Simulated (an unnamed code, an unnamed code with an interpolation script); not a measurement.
## KCdCO3F (P-6c2): quasiparticle bands by Wannier interpolation

Wanted: quasiparticle gap and band widths of KCdCO3F (P-6c2) over the whole zone.

Program: the unnamed code. Level of theory: PBEsol, Wannier functions and G0W0, plane waves, PAW. Results are calculated unless marked as measured.

## 1. Starting point

The structure is hexagonal, space group P-6c2 (No. 188). The conventional cell has a = 5.135 Å, b = 5.135 Å, c = 8.846 Å, α = 90.00°, β = 90.00°, γ = 120.00°. Nearest to K lie 6 O at 2.83 Å and 3 F at 2.96 Å. Nearest to Cd lie 2 F at 2.21 Å and 3 O at 2.24 Å. Nearest to C lie 3 O at 1.29 Å. O has 1 C at 1.29 Å and 1 Cd at 2.24 Å and 2 K at 2.83 Å nearest. Nearest to F lie 2 Cd at 2.21 Å and 3 K at 2.96 Å. Farther neighbours and most contacts between anions are not listed.

The cell and positions come from the Crystallography Open Database and are kept as given unless a step says otherwise.

## 2. PBEsol bands

Levels along a band path, at the cheap level, show where the edges lie and whether the meshes to come will hold them.

This step: DFT, PBEsol, plane waves, PAW; PAW set soft_1.

Input file input.yaml:

```yaml
crystal:
  lattice:
    - [5.1349, 0.0, 0.0]
    - [-2.56745, 4.4469538459, 0.0]
    - [0.0, 0.0, 8.846]
  atoms:
    - { symbol: K, position: [0.6666666667, 0.3333333333, 0.5] }
    - { symbol: K, position: [0.6666666667, 0.3333333333, 0.0] }
    - { symbol: Cd, position: [0.0, 0.0, 0.25] }
    - { symbol: Cd, position: [0.0, 0.0, 0.75] }
    - { symbol: C, position: [0.3333333333, 0.6666666667, 0.25] }
    - { symbol: C, position: [0.3333333333, 0.6666666667, 0.75] }
    - { symbol: O, position: [0.4062, 0.9453, 0.25] }
    - { symbol: O, position: [0.5391, 0.5938, 0.25] }
    - { symbol: O, position: [0.0547, 0.4609, 0.25] }
    - { symbol: O, position: [0.0547, 0.5938, 0.75] }
    - { symbol: O, position: [0.4062, 0.4609, 0.75] }
    - { symbol: O, position: [0.5391, 0.9453, 0.75] }
    - { symbol: F, position: [0.0, 0.0, 0.5] }
    - { symbol: F, position: [0.0, 0.0, 0.0] }
kpoints:
  mp_grid: { grid: [6, 6, 2] }
  band_path:
    path:
      - [[0.0, 0.0, 0.0], [0.5, 0.0, 0.0], [0.33333333, 0.33333333, 0.0], [0.0, 0.0, 0.0], [0.0, 0.0, 0.5], [0.5, 0.0, 0.5], [0.33333333, 0.33333333, 0.5], [0.0, 0.0, 0.5]]
      - [[0.5, 0.0, 0.5], [0.5, 0.0, 0.0]]
      - [[0.33333333, 0.33333333, 0.5], [0.33333333, 0.33333333, 0.0]]
    npoints: 10
hamiltonian:
  xc: pbesol
  pseudopotentials: { kind: paw, paw: { folder: soft_1 }, xc_functional: pbe }
scf:
  occupations: { method: fermi_dirac, width: 0.02 }
  n_extra_bands: 107
output:
  eigenvalues: true
  forces: true
  stress: true
  fatbands: true
  write_density: true
  write_potential: true
  elf: true
  volumetric_format: npy
```

The run is started by

```bash
$ dft run input.yaml --threads 2 --pin off --max-ram 92160MiB --backend cuda --events-out ev --progress --plain --runs-dir out --devices 1 --max-vram 13GiB
```

Numbers of over 12 decimals in the logs are rounded to 6 here.

The log of the run:

```text
scf.n_extra_bands = 107 over 58 filled bands (N_el = 116.0): the run solves 165 bands
GPUs: using 1 of 1 available (devices: 1).
Engine: dft, x86_64-unknown-linux-gnu
Pseudopotentials: kind: paw
Pseudopotential: K, paw, valence charge 9, recommended cutoff 420 eV (normal), soft_1/K.paw
Pseudopotential: Cd, paw, valence charge 20, recommended cutoff 420 eV (normal), soft_1/Cd.paw
Pseudopotential: C, paw, valence charge 4, recommended cutoff 420 eV (normal), soft_1/C.paw
Pseudopotential: O, paw, valence charge 6, recommended cutoff 420 eV (normal), soft_1/O.paw
Pseudopotential: F, paw, valence charge 7, recommended cutoff 420 eV (normal), soft_1/F.paw
Functional definition: PBEsol
  exchange = pbesol_x
  correlation = pbesol_c
device memory: the entry about to start is reckoned to put 4.7 GiB on a device that reports 56.7 GiB free (of which the cap on the GPU budget leaves the run 13.0 GiB)
GPU FFT provider: cuFFT
GPU libraries: cuBLAS 13.8.2, cuFFT 12.4.0, cuSOLVER 12.3.4
Crystal: 14 atoms, lattice volume = 201.995 Å³
Basis set: ecut = 420 eV, 3911 PW (Γ), exchange–correlation on 72×72×120 points (8 copies of the dense FFT grid, shifted against one another)
Bands: 165, of which v1, the nominal top of the filled ones, is band 58 counted from 1 (57 counted from 0)
Symmetry: 12 space group operations
Space group: P-6c2 (ITA 188), of the structure as read, at distance tolerance 5.9e-5 Å
k-points: 14 of 72 (time reversal used)
Non-local potential: K, projectors of the file, l = 0: 3, l = 1: 2, l = 2: 2
Non-local potential: Cd, projectors of the file, l = 0: 3, l = 1: 2, l = 2: 2, l = 3: 1
Non-local potential: C, projectors of the file, l = 0: 2, l = 1: 2, l = 2: 1
Non-local potential: O, projectors of the file, l = 0: 2, l = 1: 2, l = 2: 1
Non-local potential: F, projectors of the file, l = 0: 2, l = 1: 2, l = 2: 1
PAW form: soft (Blöchl's): semilocal exchange-correlation on the pseudo side does not see the compensation charge
PAW frozen core: K, regenerated for the run's functional, and the local potential with it (the file was generated under x = pbe(κ = 0.804, μ = 0.219515), c = pbe(β = 0.066725))
PAW frozen core: Cd, regenerated for the run's functional, and the local potential with it (the file was generated under x = pbe(κ = 0.804, μ = 0.219515), c = pbe(β = 0.066725))
PAW frozen core: C, regenerated for the run's functional, and the local potential with it (the file was generated under x = pbe(κ = 0.804, μ = 0.219515), c = pbe(β = 0.066725))
PAW frozen core: O, regenerated for the run's functional, and the local potential with it (the file was generated under x = pbe(κ = 0.804, μ = 0.219515), c = pbe(β = 0.066725))
PAW frozen core: F, regenerated for the run's functional, and the local potential with it (the file was generated under x = pbe(κ = 0.804, μ = 0.219515), c = pbe(β = 0.066725))
PAW one-centre angular grid: K, 110 points (default); XC on 64 Gauss nodes
PAW one-centre angular grid: Cd, 590 points (default); XC on 64 Gauss nodes
PAW one-centre angular grid: C, 110 points (default); XC on 64 Gauss nodes
PAW one-centre angular grid: O, 110 points (default); XC on 64 Gauss nodes
PAW one-centre angular grid: F, 110 points (default); XC on 64 Gauss nodes
Initial density: superposition of atomic densities (chi_scale 0.1, normalization cell, long waves kept (reshape's long-wave potential 0.01 eV rms))
Initial wavefunctions: pseudopotential atomic-orbital guess
GPU buffer pool allocated for 77760 grid points (all kernels)
GPU transforms: local potential and band sums: pruned to the plane-wave sphere, on 36×36×60
Functional: x = pbesol(κ = 0.804, μ = 0.123457), c = pbesol(β = 0.046)
SCF iter   1: F=—  HF=-24877.671032 eV  |F-HF|=—  |Δ(HF+E_count)|=         —  Δρ=1.64e-1  dr2=5.06e1  ethr=3.10e-3  ⟨swp⟩=5.9  Hψ=11291  notcnv=0  defer=628
preconditioner: auto → Resta (q_TF=auto, 2.487 Å⁻¹)  ε∞=1.8  [insulator: Δε(μ)=1.041 eV  Ē_g=29.042 eV  σ=0.020 eV  W_gap=1.00  n_scr=42 (ndim 8)  ℏωp=25.6 eV  f_vac=0.078  D(μ)=0.00/eV (n_scr^D=0)  ε∞_Penn≈1.8]
SCF iter   2: F=—  HF=-24867.376575 eV  |F-HF|=—  |Δ(HF+E_count)|=    1.03e1  Δρ=9.94e-2  dr2=1.20e1  ethr=3.10e-3  ⟨swp⟩=3.4  Hψ=3758  notcnv=0  defer=1413
SCF iter   3: F=—  HF=-24864.179374 eV  |F-HF|=—  |Δ(HF+E_count)|=    3.20e0  Δρ=2.29e-2  dr2=8.47e-1  ethr=3.10e-3  ⟨swp⟩=2.0  Hψ=3382  notcnv=0  defer=1419
SCF iter   4: F=—  HF=-24864.051938 eV  |F-HF|=—  |Δ(HF+E_count)|=   1.27e-1  Δρ=8.12e-3  dr2=1.04e-1  ethr=7.30e-4  ⟨swp⟩=2.0  Hψ=2911  notcnv=0  defer=1419
SCF iter   5: F=—  HF=-24864.050486 eV  |F-HF|=—  |Δ(HF+E_count)|=   1.45e-3  Δρ=2.90e-3  dr2=1.50e-2  ethr=8.99e-5  ⟨swp⟩=2.0  Hψ=2737  notcnv=0  defer=1421
SCF iter   6: F=—  HF=-24864.051459 eV  |F-HF|=—  |Δ(HF+E_count)|=   9.73e-4  Δρ=1.13e-3  dr2=1.91e-3  ethr=1.29e-5  ⟨swp⟩=2.0  Hψ=1638  notcnv=0  defer=1421
SCF iter   7: F=—  HF=-24864.052846 eV  |F-HF|=—  |Δ(HF+E_count)|=   1.39e-3  Δρ=2.12e-4  dr2=8.71e-5  ethr=1.65e-6  ⟨swp⟩=2.0  Hψ=1637  notcnv=0  defer=1421
SCF iter   8: F=—  HF=-24864.052418 eV  |F-HF|=—  |Δ(HF+E_count)|=   4.28e-4  Δρ=3.83e-5  dr2=4.27e-6  ethr=7.51e-8  ⟨swp⟩=2.0  Hψ=1508  notcnv=0  defer=1421
SCF iter   9: F=—  HF=-24864.052431 eV  |F-HF|=—  |Δ(HF+E_count)|=   1.24e-5  Δρ=1.62e-5  dr2=5.50e-7  ethr=3.68e-9  ⟨swp⟩=2.1  Hψ=1565  notcnv=0  defer=1421
SCF iter  10: F=-24864.052431 eV  HF=-24864.052431 eV  |F-HF|=3.30e-8  |Δ(HF+E_count)|=   2.84e-7  Δρ=4.50e-6  dr2=2.87e-8  ethr=8.62e-11  ⟨swp⟩=18.1  Hψ=20670  notcnv=0
SCF 1 converged in 10 iterations: F = -24864.052431 eV  dr2 = 2.87e-8
[...]
device memory: the entry about to start is reckoned to put 4.3 GiB on a device that reports 58.3 GiB free (of which the cap on the GPU budget leaves the run 13.0 GiB)
NSCF: frozen V_eff on 93 k-points
SCF converged after 10 iterations
Free energy (F): -24864.052431 eV
Harris-Foulkes:  -24864.052431 eV  (|F-HF|=3.30e-8)
Internal energy: -24864.052431 eV  (E = F + TS)
E sigma→0 (E₀):  -24864.052431 eV
Fermi energy:    6.221922 eV
--- Per-component energies (eV) ---
  E_band       = -1430.895156
  E_kinetic    = 2973.835374
  E_local      = -13403.182216  (includes V_loc(G=0)·N_el)
  E_nonlocal   = 819.149532
  E_hartree    = 5675.449829
  E_xc         = -1243.584384
  E_vxc        = -1569.498112  (∫ρ·V_xc dr)
  E_paw        = -11119.235408  (= ΣΔE_a)
  E_vpaw       = -1602.089815  (= ΣTr[D̂ρ^β])
  E_aug_tail   = 0.006556  (compensation charges beyond the density's cutoff)
  E_ewald      = -8567.730219
  E_core_change = 1.238506  (= ΣΔE_core)
  E_smearing   = -0.000000  (= −TS)
  E_closure    = 0.000000  (closes the sum)
  Σ components = -24864.052431   (vs F -24864.052431, Δ=0.00e0)
--- Forces (eV/Å), atoms counted from 1 ---
  atom   1  K     -0.00000000     0.00000000     0.00000000
  atom   2  K      0.00000000     0.00000000     0.00000000
  atom   3  Cd     0.00000000    -0.00000000    -0.00000000
  atom   4  Cd    -0.00000000    -0.00000000    -0.00000000
  atom   5  C     -0.00000000    -0.00000000    -0.00000000
  atom   6  C      0.00000000    -0.00000000    -0.00000000
  atom   7  O     -0.11170564     0.35599538     0.00000000
  atom   8  O      0.36415386    -0.08125777     0.00000000
  atom   9  O     -0.25244822    -0.27473761    -0.00000000
  atom  10  O     -0.36415386    -0.08125777    -0.00000000
  atom  11  O      0.25244822    -0.27473761    -0.00000000
  atom  12  O      0.11170564     0.35599538     0.00000000
  atom  13  F      0.00000000    -0.00000000    -0.00000000
  atom  14  F      0.00000000    -0.00000000    -0.00000000
  max |Σ_I F_I| component: 1.14e-16 eV/Å
--- Stress (GPa, compression-positive) ---
        1.023025      -0.000000      -0.000000
       -0.000000       1.023025       0.000000
       -0.000000       0.000000       0.628217
  P = ⅓ Tr σ = 0.8914 GPa (8.914 kbar)
--- Band table (eV; the first three rows and the last of 14) ---
  k-point 0: bands = [... 54 lower, 3.3447, 3.3447, 3.8903, 4.6362, 7.7470, 9.8935, 9.9072, 10.6237, ... 103 higher]
  k-point 1: bands = [... 54 lower, 3.3250, 3.3250, 4.2848, 4.2848, 8.4467, 8.4467, 10.4208, 10.4208, ... 103 higher]
  k-point 2: bands = [... 54 lower, 3.3197, 3.3532, 4.1048, 4.6391, 8.1131, 10.0956, 10.1142, 10.6311, ... 103 higher]
  k-point 13: bands = [... 54 lower, 3.3846, 3.3846, 4.5270, 4.5270, 10.2262, 10.2262, 10.6828, 10.6828, ... 103 higher]
```

Elapsed: 27 s, on 1 × NVIDIA H100 80GB HBM3 (shared by 6 runs) with 2 threads of AMD EPYC 7R13 (Zen 3), shared host; peak memory 1.2 GiB.

Numbers from this step:

```
pressure             : 0.8914 GPa
filled bands         : 58
gap                  : 3.108 eV
valence top at       : k = (0.200, 0.000, 0.000)
conduction bottom at : Γ
least direct gap     : 3.111 eV
```

The gap is indirect, with the least direct gap 0.003 eV higher.

Valence density in the ab plane at fractional z = 0.250, with atoms of Cd and C and O within 0.2 Å of it. It is the smooth field of the valence electrons, not physical close to the nuclei.

Values in e/Å³, 14 rows by 14 columns, each cell a mean:
```
15  5  1  1  3  7  7  2  0  0  0  1  7 17
 4  1  0  1  3  5  3  1  0  0  0  1  4  7
 1  0  0  1  2  3  2  1  0  0  0  1  1  1
 0  0  0  1  2  2  1  1  2  1  1  0  0  0
 0  0  1  1  2  2  2  4  5  2  1  0  0  0
 1  2  2  2  2  2  4  7  6  2  0  0  0  0
 4  6  4  2  1  1  3  5  2  1  0  0  0  1
 7  6  2  1  0  1  1  1  0  0  0  0  1  3
 4  3  1  0  0  0  0  0  0  0  0  0  1  2
 1  1  0  0  0  0  0  0  0  0  0  0  0  1
 1  1  0  0  0  0  0  0  0  0  0  0  0  0
 3  3  2  0  0  0  0  0  0  0  0  0  0  1
12 10  3  1  0  1  1  1  1  0  0  0  1  5
23 12  3  1  1  3  5  3  1  0  0  1  4 15
```
Columns run along a (5.1 Å), rows up along b (5.1 Å). Atoms in or near the plane, at fractional coordinates: Cd at (0.00, 0.00), C at (0.33, 0.67), O at (0.41, 0.95), O at (0.54, 0.59), O at (0.05, 0.46).

ELF in the ab plane at fractional z = 0.250, with atoms of Cd and C and O within 0.2 Å of it. It is the smooth field of the valence electrons, not physical close to the nuclei.

Ten even steps from '0' (0.01) to '9' (0.93), each cell a mean:
```
74158558400258
42267675111245
20257862342123
00135356785111
23451286686100
87873674684015
85764678861059
55731699720289
88511575200388
75200110000268
21110001100133
33320246630011
66312689840024
96327879830247
```
Columns run along a (5.1 Å), rows up along b (5.1 Å). Atoms in or near the plane, at fractional coordinates: Cd at (0.00, 0.00), C at (0.33, 0.67), O at (0.41, 0.95), O at (0.54, 0.59), O at (0.05, 0.46).

[end of part 1 of 3]

[Paths, hosts, dates, memory and timing lines, banners, echoed tables and standing remarks are left out of the program output.]

[Logs are printed without paths, hosts, clocks, repeated set-up lines and the standing remarks that a program may print on its own settings, such as how far it seeks lower states.]

[Runs of the session that timed out or met a known fault of the program may be left out.]

[Hosts, paths, dates, database ids (printed as entryN), source tags and the programs' standing remarks are cut or masked in the printed files.]
